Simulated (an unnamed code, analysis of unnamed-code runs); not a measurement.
# V_F (F centre) (0) in a 64-atom cell of LiF (Fm-3m), part 2 of 2

How does the lattice of LiF (Fm-3m) respond to V_F (F centre) at charge 0, and which states lie at the filling edge? The model is a cell of 64 host atoms with 1 F taken out.

unnamed code; plane-wave PAW DFT, PBE; relaxation and single points of a defect supercell.

So far: The starting structure; Geometry, PBE.

## (3) Levels and charges at this geometry

Level of this step: plane-wave PAW DFT, PBE; single point of a neutral defect supercell on the structure relaxed with PBE (unnamed code).

This run also reports how far each state near the gap is spread, and the spin density at the nuclei.

Contents of q0_M1.point/input.yaml:

```yaml
crystal:
  checkpoint: "../q0_M1.relax_smeared.run"
  host: checkpoint
basis:
  ecutwfc: 420
  xc_grid: 2
hamiltonian:
  xc: pbe
kpoints:
  mp_grid: { grid: [1, 1, 1] }
magnetization:
  spin_polarized: true
  initial_magnetization: 1
  spin_locking: { lock_magnetization: hard }
scf:
  occupations: { method: fermi_dirac, width: 0.01 }
  max_iter: 80
output:
  forces: true
  eigenvalues: true
  charged_corrections:
    epsilon: 2.05
    static_epsilon: 11.08
    defect_position: [0.25, 0.5, 0.5]
  eigenstates: { localisation: true }
  populations: true
  efg: {}
  band_densities: [{ bands: [v1, v1] }, { bands: [c1, c1] }]
  write_density: true
  write_potential: true
  volumetric_format: npy
  elf: true
checkpoint:
  read: "../q0_M1.relax_smeared.run"
  write: "../q0_M1.point.run"
  compress: false
  write_wavefunctions: false
  write_every: 100000
```

Run with:

```
> dft run input.yaml --threads 1 --pin off --max-ram 7536MiB --backend cpu --events-out ev --progress --plain --runs-dir out
```

Numbers of over 12 decimals in the logs are rounded to 6 here.

The program printed:

```text
[...]
Warning: at least one further symmetry operation maps every atom of the structure, as the run holds it, onto an atom to within 2.04e-5 (fractional), and is not used: no operation is sought that the atoms, as the run holds them, miss by more than 2.00e-5, [...]
crystal.checkpoint: the structure is that of <dir>, a `relax` run, at its step 4: its result, under pbe at a charge of 0 e; 63 atoms read, 0 with a starting moment; crystal.structure_sha256 for this input is
[...]
Crystal: 63 atoms, lattice volume = 538.353 Å³
Basis set: ecut = 420 eV, 10443 PW (Γ), exchange–correlation on 120×120×120 points (8 copies of the dense FFT grid, shifted against one another)
Bands: 220, of which v1, the nominal top of the filled ones, is band 157 counted from 1 (156 counted from 0)
Symmetry: 1 space group operations
[...]
k-points: 1
[...]
Starting moments: Σ|m| = 1 μB on 63 of 63 sites; this step starts from the density that it was given
[...]
SCF iter   1: F=—  HF=-31704.773992 eV  |F-HF|=—  |Δ(HF+E_count)|=         —  Δρ=1.34e-6 (↑1.28e-6 ↓1.34e-6)  dr2=2.48e-8  dr2_m=4.06e-11  M=1.000 μB ∫|m|=1.013 μB  β_m=0.30  ethr=2.50e-11  ⟨swp⟩=4.0  Hψ=1048  notcnv=0
[...]
SCF iter   2: F=-31704.773992 eV  HF=-31704.773992 eV  |F-HF|=1.13e-8  |Δ(HF+E_count)|=   9.42e-9  Δρ=1.01e-6 (↑9.67e-7 ↓1.01e-6)  dr2=1.55e-8  dr2_m=2.29e-11  M=1.000 μB ∫|m|=1.013 μB  ethr=7.92e-12  ⟨swp⟩=5.5  Hψ=1507  notcnv=0
SCF 1 converged in 2 iterations: F = -31704.773992 eV  dr2 = 1.55e-8
[...]
SCF converged after 2 iterations
Magnetization: 1.0000 μB (157.0000 up, 156.0000 down)
Absolute magnetization: 1.0139 μB (∫|ρ↑−ρ↓|, with the PAW one-centre terms)
[...]
Per-site moments (μB) at R_I (Å): [(9.669084369904366e-5, 0.837626), (0.00019931, 0.837514), (0.00039796, 0.834385), [... 60 left out ...]
Free energy (F): -31704.773992 eV
[...]
Internal energy: -31704.773992 eV  (E = F + TS)
E sigma→0 (E₀):  -31704.773992 eV
Fermi energy:    7.252339 (↑ 8.092930, ↓ 4.328001) eV
[...]
--- Forces (eV/Å), atoms counted from 1 ---
  atom   1  Li     0.00005341     0.00009889     0.00015146
  atom   2  Li     0.00039663     0.00052197     0.00068960
  [... 9 atoms left out ...]
  atom  12  Li     0.00006640     0.00123812     0.00025479
  [... 6 atoms left out ...]
  atom  19  Li    -0.00020744    -0.00003838     0.00128718
  [... 4 atoms left out ...]
  atom  24  F     -0.00013552     0.00097023    -0.00082755
  atom  25  Li     0.00100468     0.00023194     0.00006316
  [... 1 atom left out ...]
  atom  27  Li    -0.00000525     0.00015696    -0.00136538
  atom  28  Li    -0.00006989    -0.00091980     0.00000530
  atom  29  F     -0.00107269     0.00012035     0.00085406
  atom  30  F     -0.00102317     0.00090670    -0.00028139
  atom  31  F      0.00004832     0.00091223     0.00099959
  [... 24 atoms left out ...]
  atom  56  Li    -0.00104343     0.00010445     0.00019673
  [... 7 atoms left out ...]
  max |Σ_I F_I| component: 1.60e-3 eV/Å
--- PAW observables at the nuclei: V_zz in 10²¹ V/m², potentials from the cell's mean, atoms counted from 1 ---
  [... 22 lines on atoms farther from the defect left out ...]
  atom  12  Li V_zz =    -0.020064   η = 0.0021   by run symmetry: allowed
            electrostatic potential = -166.506715 V   contact ρ = 94.475046 e/Å³   contact ρ_s (e/Å³): all electrons +0.144279, valence +0.139114
  [... 12 lines on atoms farther from the defect left out ...]
  atom  19  Li V_zz =    -0.020097   η = 0.0006   by run symmetry: allowed
[...]
atom  24  F  V_zz =    +0.172246   η = 0.7149   by run symmetry: allowed
[...]
atom  25  Li V_zz =    -0.020077   η = 0.0016   by run symmetry: allowed
[...]
atom  27  Li V_zz =    -0.020052   η = 0.0014   by run symmetry: allowed
[...]
atom  28  Li V_zz =    -0.020042   η = 0.0035   by run symmetry: allowed
[...]
atom  29  F  V_zz =    +0.172387   η = 0.7153   by run symmetry: allowed
[...]
atom  30  F  V_zz =    +0.172388   η = 0.7128   by run symmetry: allowed
[...]
atom  31  F  V_zz =    +0.172317   η = 0.7164   by run symmetry: allowed
[...]
atom  56  Li V_zz =    -0.020021   η = 0.0034   by run symmetry: allowed
[...]
--- Band table (eV) ---
[...]
--- Löwdin populations: 63 sites ---
  site symbol       q [e]    m [muB]
     0     Li      2.2195     0.0014
     1     Li      2.2193     0.0016
  [... 9 atoms left out ...]
    11     Li      2.2907     0.0972
  [... 6 atoms left out ...]
    18     Li      2.2907     0.0972
  [... 4 atoms left out ...]
    23      F      7.7269     0.0092
    24     Li      2.2907     0.0973
  [... 1 atom left out ...]
    26     Li      2.2907     0.0972
    27     Li      2.2907     0.0973
    28      F      7.7269     0.0092
    29      F      7.7269     0.0092
    30      F      7.7269     0.0092
  [... 24 atoms left out ...]
    55     Li      2.2907     0.0972
  [... 7 atoms left out ...]
  spilling = 0.006507 (of n_electrons = 313.000000)
--- Band densities, each state counted as filled ---
  window                                       electrons  max residual (eV)  cut levels
  bands: [v1, v1]                    1.000000 + 1.000000             9.5e-5           0
  bands: [c1, c1]                    1.000000 + 1.000000             4.3e-5           0
```

Elapsed: 16 s, on 1 thread of AMD EPYC 9R45, shared host; peak memory 0.91 GiB.

States next to the filling edge at the first k-point, on the run's own zero (eigenstates.tsv). The participation number counts the atoms that a state is spread over, of 63; bands count from 0.

```tsv
spin	band	energy (eV)	occupation	participation	largest share on	share
down	150	0.414	1.00	19.0	F6	0.06
down	151	0.414	1.00	19.0	F37	0.06
down	152	0.414	1.00	17.5	F44	0.06
down	153	0.593	1.00	32.7	F13	0.04
down	154	0.593	1.00	32.8	F47	0.04
down	155	0.593	1.00	32.7	F5	0.04
down	156	8.052	0.00	12.5	Li12	0.11
down	157	9.863	0.00	57.7	Li12	0.03
down	158	11.283	0.00	45.1	F37	0.03
down	159	11.283	0.00	48.0	F47	0.03
down	160	11.283	0.00	48.1	F13	0.03
up	151	0.409	1.00	17.4	F6	0.08
up	152	0.409	1.00	17.4	F47	0.07
up	153	0.588	1.00	32.6	F13	0.04
up	154	0.588	1.00	32.6	F47	0.04
up	155	0.588	1.00	32.6	F5	0.04
up	156	6.452	1.00	9.7	Li12	0.13
up	157	9.733	0.00	61.1	F38	0.02
up	158	10.934	0.00	17.7	Li19	0.14
up	159	10.934	0.00	18.5	Li12	0.12
up	160	10.934	0.00	18.5	Li25	0.12
up	161	11.264	0.00	51.1	F45	0.03
```

Under PBE at the zone centre alone, the highest filled state is spin up, spread over 10 of 63 atoms, and the lowest empty one, 1.60 eV above it, is spin down, spread over 13 of 63 atoms.

Löwdin populations of the atoms near the centre, and their excess over far atoms of the same element, which can also hold differences between inequivalent host sites (the log counts sites from 0):

```tsv
atom	distance from the centre (Å)	electrons	excess
Li28	2.08	2.291	0.071
Li25	2.08	2.291	0.071
Li27	2.08	2.291	0.071
Li19	2.09	2.291	0.071
Li56	2.09	2.291	0.071
Li12	2.09	2.291	0.071
F30	2.88	7.727	0.002
F31	2.88	7.727	0.002
```

The atoms' spheres hold 0.20 of the 1 μB, none over 0.02 μB.

Contact couplings A = (2/3) μ0 ge μB gN μN ρs / (2S h), for each element's most abundant magnetic isotope:

```tsv
atom	isotope	distance from the centre (Å)	contact spin density (e/Å³)	A (MHz)
F21	19F	2.88	0.206	128.2
F30	19F	2.88	0.206	128.2
F24	19F	2.88	0.206	128.2
F45	19F	2.89	0.206	128.2
F8	19F	2.89	0.206	128.2
F16	19F	2.89	0.206	128.2
F61	19F	2.88	0.206	128.2
F60	19F	2.89	0.206	128.2
F14	19F	2.89	0.206	128.2
F52	19F	2.89	0.206	128.2
```

Spin density in the ac plane at fractional y = 0.500, through the centre, with atoms of Li and F within 0.45 Å of it.

Ten even steps from '_' (-0.001 e/Å³) to '@' (0.085 e/Å³), each cell a mean:
```
______________________________________________
______________________________________________
______________________________________________
______________________________________________
__________....________________________________
--..________________..--______________________
::______........______::______________________
______..--------::____________________________
____..--++****++--::__________________________
__..--++##%%%%##++--..________________________
__..==**%%@@@@%%##==::________________________
__..==**%%@@@@@@##==::__..__________________..
__..--**%%@@@@%%**==..________________________
__..::==**####**==::..________________________
____..::==++++==::..__________________________
..____....::::::..____..______________________
==..________________..--______________________
..________....________..______________________
______________________________________________
______________________________________________
______________________________________________
______________________________________________
______________________________________________
```
Columns run along a (8.1 Å), rows up along c (8.1 Å). Atoms in or near the plane, at fractional coordinates: Li at (0.00, 0.00), Li at (0.25, 0.24), F at (0.00, 0.25), F at (0.25, 0.00), Li at (0.99, 0.50), Li at (0.25, 0.76), F at (0.00, 0.75), Li at (0.50, 0.00), Li at (0.75, 0.25), F at (0.50, 0.25), F at (0.75, 0.00), Li at (0.51, 0.50), Li at (0.75, 0.75), F at (0.50, 0.75) and more.

Electrostatic potential energy in the ac plane at fractional y = 0.500, through the centre, with atoms of Li and F within 0.45 Å of it. With pseudopotentials it is smooth inside the atoms' cores, unlike the true potential.

Ten even steps from '_' (-39 eV) to '@' (8 eV), each cell a mean:
```
--++%%@@++____==@@%%++----##@@%%::__::%%@@##==
**%%@@@@@@****%%@@@@%%**##%%@@@@##++##@@@@%%##
@@@@@@@@@@@@@@@@@@@@@@@@@@@@@@@@@@@@@@@@@@@@@@
##%%@@@@%%####%%@@@@@@####@@@@@@%%##%%@@@@@@%%
__==@@@@**----**%%@@==....**@@%%++--==%%@@##..
__::%%%%++::::++%%%%::____++@@##--..--##@@++__
..==@@@@##====##@@@@++..::##@@%%++--++%%@@##::
##@@@@@@@@%%%%@@@@@@@@##%%@@@@@@%%##%%@@@@@@%%
@@@@@@@@@@@@@@@@@@@@@@@@@@@@@@@@@@@@@@@@@@@@@@
**%%@@@@@@@@@@@@@@@@%%****%%@@@@##++##@@@@%%##
::++%%@@@@@@@@@@@@%%**----**@@%%::__..##@@**--
::++%%@@@@@@@@@@@@%%++::::**@@##..__..##@@**::
==##@@@@@@@@@@@@@@@@##++++##@@@@==::==%%@@##++
%%@@@@@@@@@@@@@@@@@@@@%%%%@@@@@@@@%%@@@@@@@@%%
@@@@@@@@@@@@@@@@@@@@@@@@@@@@@@@@@@%%@@@@@@@@@@
--**@@@@%%****%%@@@@##--==%%@@%%**++**%%@@%%++
__::%%@@**----**%%@@--____++@@##==::==##@@**__
__::%%%%**::::++%%%%::____++@@##==::--##@@**__
--##@@@@##++++##@@@@##====%%@@%%##++**%%@@@@++
@@@@@@@@@@%%%%@@@@@@@@@@@@@@@@@@@@%%@@@@@@@@@@
%%%%@@@@@@%%%%@@@@@@%%%%%%@@@@@@@@%%@@@@@@@@%%
==**%%@@##::::**@@@@**==++##@@@@==::==%%@@%%++
..==%%@@==____--@@%%==..::**@@##..____##@@**::
```
Columns run along a (8.1 Å; values clipped at the 3rd and 97th percentile), rows up along c (8.1 Å). Atoms in or near the plane, at fractional coordinates: Li at (0.00, 0.00), Li at (0.25, 0.24), F at (0.00, 0.25), F at (0.25, 0.00), Li at (0.99, 0.50), Li at (0.25, 0.76), F at (0.00, 0.75), Li at (0.50, 0.00), Li at (0.75, 0.25), F at (0.50, 0.25), F at (0.75, 0.00), Li at (0.51, 0.50), Li at (0.75, 0.75), F at (0.50, 0.75) and more.

ELF in the ac plane at fractional y = 0.500, through the centre, with atoms of Li and F within 0.45 Å of it. It is the smooth field of the valence electrons, not physical close to the nuclei.

Ten even steps from '_' (0.20 × 1e-1) to '@' (9.91 × 1e-1), each cell a mean:
```
%%--__++%%######++__--%%##..::####**####::__##
..____::**####**--____..____..++######++..____
--::____::----::____::--::..__..--==--..__..::
##**--____________--**####++..__________..++##
####**....%%%%::__**########==__==%%++__--####
++####..::@@@@--..**##++**%%==__##@@%%__==##**
####**..__****..__**########--__--##==__--####
##**--..__________--**####++..__________..++##
::::..::++++++++::..::::::..__..--====..__..::
..____++@@@@@@@@**..__....__..++##%%##++..__..
@@--..##@@@@@@@@##__--%%%%..::####**####::..%%
@@++..##@@@@@@@@%%__==@@@@::::####++####::..@@
++....**@@@@@@@@##__..++==__..**######**::__==
______--##%%%%##==____________--**##**--______
**==::............::==**++--____......____--++
####++..__::::____++########--__..--..__::**##
**##**..::@@@@--..**##****%%==__**@@##__==####
**##**..::@@@@--..**##****%%==__**@@##__==####
%%##++____----____++##%%%%##::__..--..__::**%%
++==..____....____..==++++--____......____--++
______..++****++::____________--**##**--______
++..__==########++__..++==__..**######**::__--
@@++__++%%****##**__++@@@@..::####++####--..@@
```
Columns run along a (8.1 Å), rows up along c (8.1 Å). Atoms in or near the plane, at fractional coordinates: Li at (0.00, 0.00), Li at (0.25, 0.24), F at (0.00, 0.25), F at (0.25, 0.00), Li at (0.99, 0.50), Li at (0.25, 0.76), F at (0.00, 0.75), Li at (0.50, 0.00), Li at (0.75, 0.25), F at (0.50, 0.25), F at (0.75, 0.00), Li at (0.51, 0.50), Li at (0.75, 0.75), F at (0.50, 0.75) and more.

From the caveats of place-levels on the PBE run of this state at the zone centre alone, each cut to its opening words:

- charge 0 (1 μB): its only k-point is the zone centre, where a defect's energies can be off by tenths of an eV or more
- charge 0 (1 μB): flagged: stability check not made

## (4) Results

```json
{
 "charge": "0",
 "total moment": "1.00 μB, locked in the input",
 "energy gained in the first finished relaxation of this state as set up": "0.32 eV, from the randomly displaced start",
 "largest displacement from the ideal sites": "0.05 Å",
 "atoms nearest to the centre": "Li 2.08, Li 2.08, Li 2.08, Li 2.09, Li 2.09, Li 2.09 Å",
 "highest filled state at the first k-point": "spin up, spread over 10 of 63 atoms",
 "lowest empty state at the first k-point": "1.60 eV above it, spin down, spread over 13 of 63 atoms",
 "largest contact hyperfine coupling": "128 MHz (19F, F21)"
}
```

At charge 0 the cell relaxes by 0.32 eV from its start (a figure that depends in part on that start) in its first finished relaxation; after the last one (PBE) atoms stand up to 0.05 Å from the ideal sites; at the first k-point the highest filled state is spread over 10 of 63 atoms and the lowest empty one lies 1.60 eV above it. place-levels (PBE) holds charge 0 at 1 μB. The energy fell by 0.320 eV from the randomly displaced start; against the sites as typed, Li19 ends farthest off, by 0.05 Å, once the mean shift is taken out. Limits: sampling at the zone centre alone can move energies of charged and open-shell states by tenths of an eV or more in cells of this size; the images are only 8.1 Å apart; PBE makes the gap too small and tends to spread out bound carriers.

[Logs are printed without paths, hosts, clocks, repeated set-up lines and the standing remarks that a program may print on its own settings, such as how far it seeks lower states.]

[Hosts, paths, dates, database ids (printed as entryN), source tags and the programs' standing remarks are cut or masked in the printed files.]

[A defect's name tells the site on which it was built; relaxed atoms can leave that site.]

[For some hosts the program warned that the k-mesh of the response run may be too coarse for force constants and the static dielectric constant; such warnings are not shown here.]
